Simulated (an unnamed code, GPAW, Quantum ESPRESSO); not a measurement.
# Angle-resolved view of monolayer MgWCl4O, part 4 of 7

Aim: the bands that angle-resolved photoemission would see on monolayer MgWCl4O, and the vacuum level. Spin–orbit coupling is left out of the bands unless a step names it.

unnamed code, Quantum ESPRESSO 7.5 and GPAW 26.7.0; DFT, LDA, plane-wave PAW, default files, scalar-relativistic (the session's first sound run).

So far, work function, upper face (eV): step 3 (relaxing the atoms) 5.04; step 4 (layer-resolved bands, DOS and potential) 5.04.

## Step 5: Quantum ESPRESSO: self-consistent run

This step: DFT, LDA, plane waves, ultrasoft GBRV pseudopotentials, scalar-relativistic (Quantum ESPRESSO 7.5).

The main run's cell is run in Quantum ESPRESSO, with other potentials, to see which digits hang on the program.

scf.in reads:

```
&control
  calculation = 'scf'
  prefix = 'pes'
  outdir = './tmp'
  pseudo_dir = './pp'
  tprnfor = .true.
  tefield = .true.
  dipfield = .true.
/
&system
  ibrav = 0
  nat = 7
  ntyp = 4
  ecutwfc = 40.0
  ecutrho = 200.0
  occupations = 'smearing'
  nbnd = 41
  smearing = 'fd'
  degauss = 0.00147
  edir = 3
  emaxpos = 0.98
  eopreg = 0.04
  eamp = 0.0
/
&electrons
  conv_thr = 4.2e-08
  mixing_beta = 0.3
  electron_maxstep = 120
  mixing_mode = 'local-TF'
/
ATOMIC_SPECIES
Cl 35.4500 cl_lda_v1.4.uspp.F.UPF
Mg 24.3050 mg_lda_v1.4.uspp.F.UPF
O 15.9990 o_lda_v1.2.uspp.F.UPF
W 183.8400 w_lda_v1.2.uspp.F.UPF
CELL_PARAMETERS angstrom
 3.945919977 0.000000000 0.000000000
 1.967121974 6.635268945 0.000000000
 0.000000000 0.000000000 19.031181503
ATOMIC_POSITIONS crystal
Cl 0.293348649 0.276074899 0.599358378
Cl 0.569987179 0.728096932 0.569401808
Mg 0.739175678 0.388276199 0.520808608
O 0.901918970 0.059530420 0.508251268
W 0.419419762 0.028678078 0.501370434
Cl 0.256398340 0.352202126 0.437099914
Cl 0.516540069 0.827121197 0.406215997
K_POINTS automatic
8 4 1 0 0 0
```

Launch:

```
$ OMP_NUM_THREADS=1 mpirun -n 4 pw.x -nk 4 -in scf.in > scf.out
```

What it wrote:

```text
Program PWSCF v.7.5 starts

     This program is part of the open-source Quantum ESPRESSO suite
     for quantum simulation of materials; please cite
         "P. Giannozzi et al., J. Phys.:Condens. Matter 21 395502 (2009);
         "P. Giannozzi et al., J. Phys.:Condens. Matter 29 465901 (2017);
         "P. Giannozzi et al., J. Chem. Phys. 152 154105 (2020);
          URL
     in publications or presentations arising from this work. More details at

     Parallel version (MPI & OpenMP), running on       4 processor cores
     Number of MPI processes:                 4
     Threads/MPI process:                     1

     MPI processes distributed on     1 nodes
     246146 MiB available memory on the printing compute node when the environment starts

     Current dimensions of program PWSCF are:
     Max number of different atomic species (ntypx) = 10
     Max number of k-points (npk) =  40000
     Max angular momentum in pseudopotentials (lmaxx) =  4
     Presently no symmetry can be used with electric field

     K-points division:     npool     =       4
     Subspace diagonalization in iterative solution of the eigenvalue problem:
     a serial algorithm will be used

     G-vector sticks info
     --------------------
     sticks:   dense  smooth     PW     G-vecs:    dense   smooth      PW
     Sum        1489    1193    349               160673   114797   17911

     Using Slab Decomposition

     bravais-lattice index     =            0
     lattice parameter (alat)  =       7.4567  a.u.
     unit-cell volume          =    3362.5531 (a.u.)^3
     number of atoms/cell      =            7
     number of atomic types    =            4
     number of electrons       =        58.00
     number of Kohn-Sham states=           41
     kinetic-energy cutoff     =      40.0000  Ry
     charge density cutoff     =     200.0000  Ry
     scf convergence threshold =      4.2E-08
     mixing beta               =       0.3000
     number of iterations used =            8  local-TF  mixing
     Exchange-correlation= SLA  PZ   NOGX NOGC
                           (   1   1   0   0   0   0   0)

     celldm(1)=   7.456708  celldm(2)=   0.000000  celldm(3)=   0.000000
     celldm(4)=   0.000000  celldm(5)=   0.000000  celldm(6)=   0.000000

     crystal axes: (cart. coord. in units of alat)
               a(1) = (   1.000000   0.000000   0.000000 )
               a(2) = (   0.498520   1.681552   0.000000 )
               a(3) = (   0.000000   0.000000   4.823002 )

     reciprocal axes: (cart. coord. in units 2 pi/alat)
               b(1) = (  1.000000 -0.296465  0.000000 )
               b(2) = (  0.000000  0.594689  0.000000 )
               b(3) = (  0.000000  0.000000  0.207340 )

     PseudoPot. # 1 for Cl read from file:
     ./pp/cl_lda_v1.4.uspp.F.UPF
     Pseudo is Ultrasoft + core correction, Zval =  7.0
     Generated by new atomic code, or converted to UPF format
     Using radial grid of  909 points,  6 beta functions with:
                l(1) =   0
                l(2) =   0
                l(3) =   1
                l(4) =   1
                l(5) =   2
                l(6) =   2
     Q(r) pseudized with  8 coefficients,  rinner =    1.300   1.300   1.300
                                                       1.300   1.300

     PseudoPot. # 2 for Mg read from file:
     ./pp/mg_lda_v1.4.uspp.F.UPF
     Pseudo is Ultrasoft, Zval = 10.0
     Generated by new atomic code, or converted to UPF format
     Using radial grid of  821 points,  7 beta functions with:
                l(1) =   0
                l(2) =   0
                l(3) =   0
                l(4) =   1
                l(5) =   1
                l(6) =   2
                l(7) =   2
     Q(r) pseudized with  8 coefficients,  rinner =    1.200   1.200   1.200
                                                       1.200   1.200

     PseudoPot. # 3 for O  read from file:
     ./pp/o_lda_v1.2.uspp.F.UPF
     Pseudo is Ultrasoft + core correction, Zval =  6.0
     Generated by new atomic code, or converted to UPF format
     Using radial grid of  737 points,  5 beta functions with:
                l(1) =   0
                l(2) =   0
                l(3) =   1
                l(4) =   1
                l(5) =   2
     Q(r) pseudized with  8 coefficients,  rinner =    0.900   0.900   0.900
                                                       0.900   0.900

     PseudoPot. # 4 for W  read from file:
     ./pp/w_lda_v1.2.uspp.F.UPF
     Pseudo is Ultrasoft + core correction, Zval = 14.0
     Generated by new atomic code, or converted to UPF format
     Using radial grid of  923 points,  8 beta functions with:
                l(1) =   0
                l(2) =   0
                l(3) =   0
                l(4) =   1
                l(5) =   1
                l(6) =   2
                l(7) =   2
                l(8) =   3
     Q(r) pseudized with  6 coefficients,  rinner =    1.350   1.350   1.350
                                                       1.350   1.350   1.350
                                                       1.350

     atomic species   valence    mass     pseudopotential
     Cl                7.00    35.45000     Cl( 1.00)
     Mg               10.00    24.30500     Mg( 1.00)
     O                 6.00    15.99900     O ( 1.00)
     W                14.00   183.84000     W ( 1.00)

     No symmetry found

   Cartesian axes

     site n.     atom                  positions (alat units)
         1        Cl     tau(   1) = (   0.4309776   0.4642343   2.8907069  )
         2        Cl     tau(   2) = (   0.9329584   1.2243327   2.7462263  )
         3        Mg     tau(   3) = (   0.9327393   0.6529066   2.5118612  )
         4        O      tau(   4) = (   0.9315961   0.1001035   2.4512971  )
         5        W      tau(   5) = (   0.4337164   0.0482237   2.4181108  )
         6        Cl     tau(   6) = (   0.4319783   0.5922461   2.1081339  )
         7        Cl     tau(   7) = (   0.9288769   1.3908472   1.9591807  )

     number of k points=    18  Fermi-Dirac smearing, width (Ry)=  0.0015
                       cart. coord. in units 2pi/alat
        k(    1) = (   0.0000000   0.0000000   0.0000000), wk =   0.0625000
        k(    2) = (   0.0000000   0.1486722   0.0000000), wk =   0.1250000
        k(    3) = (   0.0000000  -0.2973444   0.0000000), wk =   0.0625000
        k(    4) = (   0.1250000  -0.0370581   0.0000000), wk =   0.1250000
        k(    5) = (   0.1250000   0.1116141   0.0000000), wk =   0.1250000
[...]

     total energy              =    -450.23979167 Ry
     estimated scf accuracy    <       0.00000066 Ry

     iteration # 15     ecut=    40.00 Ry     beta= 0.30
     Davidson diagonalization with overlap
     ethr =  1.14E-09,  avg # of iterations =  2.4

     negative rho (up, down):  1.212E-01 0.000E+00

     Adding external electric field

     Computed dipole along edir(3) :
        Dipole                0.0399 Ry au,          0.1014 Debye
        Dipole field          0.0001 Ry au,

        Potential amp.       -0.0103 Ry
        Total length         34.5252 bohr

     total energy              =    -450.23979175 Ry
     estimated scf accuracy    <       0.00000017 Ry

     iteration # 16     ecut=    40.00 Ry     beta= 0.30
     Davidson diagonalization with overlap
     ethr =  3.01E-10,  avg # of iterations =  3.8

     negative rho (up, down):  1.212E-01 0.000E+00

     Adding external electric field

     Computed dipole along edir(3) :
        Dipole                0.0403 Ry au,          0.1024 Debye
        Dipole field          0.0002 Ry au,

        Potential amp.       -0.0104 Ry
        Total length         34.5252 bohr

     total energy              =    -450.23979177 Ry
     estimated scf accuracy    <       0.00000010 Ry

     iteration # 17     ecut=    40.00 Ry     beta= 0.30
     Davidson diagonalization with overlap
     ethr =  1.78E-10,  avg # of iterations =  1.1

     negative rho (up, down):  1.212E-01 0.000E+00

     Adding external electric field

     Computed dipole along edir(3) :
        Dipole                0.0412 Ry au,          0.1047 Debye
        Dipole field          0.0002 Ry au,

        Potential amp.       -0.0106 Ry
        Total length         34.5252 bohr

     total energy              =    -450.23979162 Ry
     estimated scf accuracy    <       0.00000007 Ry

     iteration # 18     ecut=    40.00 Ry     beta= 0.30
     Davidson diagonalization with overlap
     ethr =  1.29E-10,  avg # of iterations =  2.0

     negative rho (up, down):  1.213E-01 0.000E+00

     Adding external electric field

     Computed dipole along edir(3) :
        Dipole                0.0405 Ry au,          0.1030 Debye
        Dipole field          0.0002 Ry au,

        Potential amp.       -0.0105 Ry
        Total length         34.5252 bohr

     End of self-consistent calculation

          k = 0.0000 0.0000 0.0000 ( 14367 PWs)   bands (ev):

   -77.8987 -77.2807 -45.3447 -45.3350 -45.3116 -41.7378 -41.5380 -41.1863
   -21.7030 -18.5720 -18.0276 -17.7512 -17.5038  -8.5945  -8.2856  -7.8133
    -7.5646  -7.2480  -7.1129  -6.3105  -6.2654  -5.9797  -5.7548  -5.5020
    -5.4497  -5.3772  -5.1944  -4.9256  -2.1030  -2.0334  -1.6397   0.6704
     1.0130   1.2813   2.3009   2.8180   3.1510   3.2601   3.6878   4.1198
     4.5250

          k = 0.0000 0.1487 0.0000 ( 14381 PWs)   bands (ev):

   -77.8987 -77.2807 -45.3447 -45.3350 -45.3116 -41.7379 -41.5380 -41.1863
   -21.7019 -18.5360 -18.0414 -17.8054 -17.4834  -8.5666  -8.0725  -7.8109
    -7.7035  -7.2835  -6.9529  -6.3662  -6.3092  -5.9561  -5.9029  -5.6115
    -5.5117  -5.3811  -5.1647  -4.9357  -2.1086  -1.8239  -1.6172   0.6166
     0.9290   1.4113   2.4665   2.9075   3.2198   3.3503   3.7130   4.1020
     4.3638

          k = 0.0000-0.2973 0.0000 ( 14406 PWs)   bands (ev):

   -77.8987 -77.2807 -45.3447 -45.3350 -45.3115 -41.7380 -41.5381 -41.1863
   -21.7008 -18.4944 -18.0543 -17.8640 -17.4649  -8.5460  -7.9534  -7.8085
    -7.5155  -7.2507  -7.0281  -6.6044  -6.3141  -6.1554  -5.9036  -5.6068
    -5.5705  -5.2919  -5.1246  -4.9708  -2.1232  -1.6634  -1.5865   0.4677
     0.9316   1.6940   2.6097   2.9697   3.4366   3.5526   3.6081   3.8449
     4.1701

          k = 0.1250-0.0371 0.0000 ( 14388 PWs)   bands (ev):

   -77.8986 -77.2807 -45.3446 -45.3353 -45.3116 -41.7457 -41.5376 -41.1859
[...]
4.5869

          k = 0.1250 0.1116 0.0000 ( 14384 PWs)   bands (ev):

[...]
4.5311

          k = 0.1250-0.3344 0.0000 ( 14389 PWs)   bands (ev):

[...]
4.1201

          k = 0.1250-0.1857 0.0000 ( 14410 PWs)   bands (ev):

[...]
4.3451

          k = 0.2500-0.0741 0.0000 ( 14372 PWs)   bands (ev):

[...]
4.5973

          k = 0.2500 0.0746 0.0000 ( 14379 PWs)   bands (ev):

[...]
4.5949

          k = 0.2500-0.3715 0.0000 ( 14375 PWs)   bands (ev):

[...]
4.5616

          k = 0.2500-0.2228 0.0000 ( 14373 PWs)   bands (ev):

[...]
4.5604

          k = 0.3750-0.1112 0.0000 ( 14366 PWs)   bands (ev):

[...]
5.1884

          k = 0.3750 0.0375 0.0000 ( 14351 PWs)   bands (ev):

[...]
5.2235

          k = 0.3750-0.4085 0.0000 ( 14341 PWs)   bands (ev):

[...]
5.1278

          k = 0.3750-0.2598 0.0000 ( 14324 PWs)   bands (ev):

[...]
4.9923

          k =-0.5000 0.1482 0.0000 ( 14294 PWs)   bands (ev):

[...]
5.3299

          k =-0.5000 0.2969 0.0000 ( 14313 PWs)   bands (ev):

[...]
-8.2011  -7.7051  -7.5175  -6.8809  -6.7224  -6.5094  -6.3703  -6.1650
    -5.4141  -5.2964  -5.2080  -4.8563  -1.7738  -0.5909  -0.0808   0.8308
     1.9054   2.2678   3.3819   3.7194   4.3153   4.5612   4.6633   5.0416
     5.3220

          k =-0.5000-0.1491 0.0000 ( 14298 PWs)   bands (ev):

   -77.8986 -77.2806 -45.3444 -45.3368 -45.3115 -41.7903 -41.5353 -41.1835
   -20.6712 -18.4381 -17.9347 -17.7370 -17.4082 -10.3870  -9.0898  -8.3412
    -8.1653  -7.6370  -7.4583  -7.1686  -6.7943  -6.5127  -6.2373  -5.9398
    -5.4611  -5.3711  -5.2225  -4.8606  -1.7773  -0.5952  -0.0814   0.8595
     1.9019   2.2727   3.3969   3.6123   4.3486   4.6513   4.7337   4.9741
     5.3279

     the Fermi energy is    -1.7721 ev

!    total energy              =    -450.23979161 Ry
     estimated scf accuracy    <       0.00000002 Ry
     smearing contrib. (-TS)   =      -0.00104592 Ry
     internal energy E=F+TS    =    -450.23874569 Ry

     The total energy is F=E-TS. E is the sum of the following terms:
     one-electron contribution =   -1886.20831368 Ry
     hartree contribution      =     940.64579065 Ry
     xc contribution           =    -102.06574265 Ry
     ewald contribution        =     597.38951385 Ry
     electric field correction =       0.00000614 Ry

     convergence has been achieved in  18 iterations

     negative rho (up, down):  1.213E-01 0.000E+00

     Forces acting on atoms (cartesian axes, Ry/au):

     atom    1 type  1   force =     0.00008421   -0.00002576    0.00309216
     atom    2 type  1   force =    -0.00006099   -0.00210469    0.00324224
     atom    3 type  2   force =    -0.00025360    0.00063178   -0.00015717
     atom    4 type  3   force =     0.00140925   -0.00124213    0.00230042
     atom    5 type  4   force =    -0.00142960    0.00267637   -0.00251524
     atom    6 type  1   force =     0.00028526    0.00085117   -0.00257554
     atom    7 type  1   force =    -0.00003453   -0.00078673   -0.00338686

     Total force =     0.008300     Total SCF correction =     0.000514

     XML data file, charge density, pseudopotentials, collected wavefunctions

     Called by init_run:

     Called by electrons:

     Called by c_bands:

     Called by *egterg:

     Called by h_psi:

     General routines

     Parallel routines

=------------------------------------------------------------------------------=
   JOB DONE.
=------------------------------------------------------------------------------=
```

This step gave:

```yaml
free_energy: -6125.8244 eV
fermi_energy: -1.772 eV
```

## Step 6: Quantum ESPRESSO: planar potential

pp.x writes the bare plus Hartree potential and average.x takes its planar mean, whose flat part in the vacuum is the vacuum level.

pp.in reads:

```
&inputpp
  prefix = 'pes'
  outdir = './tmp'
  filplot = 'v.dat'
  plot_num = 11
/
```

average.in reads:

```
1
v.dat
1.0
400
3
3.779
```

Launch:

```
$ OMP_NUM_THREADS=1 pp.x -in pp.in > pp.out
$ OMP_NUM_THREADS=1 average.x < average.in > average.out
```

What it wrote:

```text
[banner, memory and clock lines left out]
Program POST-PROC v.7.5 starts

          URL

     ./tmp/pes.save/

     IMPORTANT: XC functional enforced from input :
     Exchange-correlation= PZ
                           (   1   1   0   0   0   0   0)
     Any further DFT definition will be discarded
     Please, verify this is what you really want

     G-vector sticks info

     negative rho (up, down):  1.213E-01 0.000E+00

     Adding external electric field

     Computed dipole along edir(3) :
        Dipole                0.0405 Ry au,          0.1030 Debye
        Dipole field          0.0002 Ry au,

        Potential amp.       -0.0105 Ry
        Total length         34.5252 bohr

     Calling punch_plot, plot_num =  11

     Adding external electric field

     Computed dipole along edir(3) :
        Dipole                0.0405 Ry au,          0.1030 Debye
        Dipole field          0.0002 Ry au,

        Potential amp.       -0.0105 Ry
        Total length         34.5252 bohr

     Writing data to file  v.dat
     Message from routine chdens:
     namelist plot not found or invalid, exiting
```

Numbers from this step:

* work function, lower face: 5.190 eV

From the Fermi level. Table of planar mean, electrostatic potential by z:

| z (Å) | planar mean, electrostatic potential (eV) |
| --- | --- |
| 0 | 5.12 |
| 1 | 5.19 |
| 2 | 5.19 |
| 3 | 5.19 |
| 4 | 5.19 |
| 5 | 5.19 |
| 6 | 5.13 |
| 7 | 3.54 |
| 8 | -5.91 |
| 9 | -3.21 |
| 10 | -8.10 |
| 11 | -6.86 |
| 12 | 2.37 |
| 13 | 4.95 |
| 14 | 5.04 |
| 15 | 5.04 |
| 16 | 5.04 |
| 17 | 5.04 |
| 18 | 5.04 |

(Part 4 of 7 ends here.)

[Logs are printed without paths, hosts, clocks, repeated set-up lines and the standing remarks that a program may print on its own settings, such as how far it seeks lower states.]

[Hosts, paths, dates, database ids (printed as entryN), source tags and the programs' standing remarks are cut or masked in the printed files.]

[Maps of the electrostatic potential energy from the unnamed code leave out the sawtooth potential of an applied field or a dipole correction, so their vacuum need not be flat; work functions include it.]
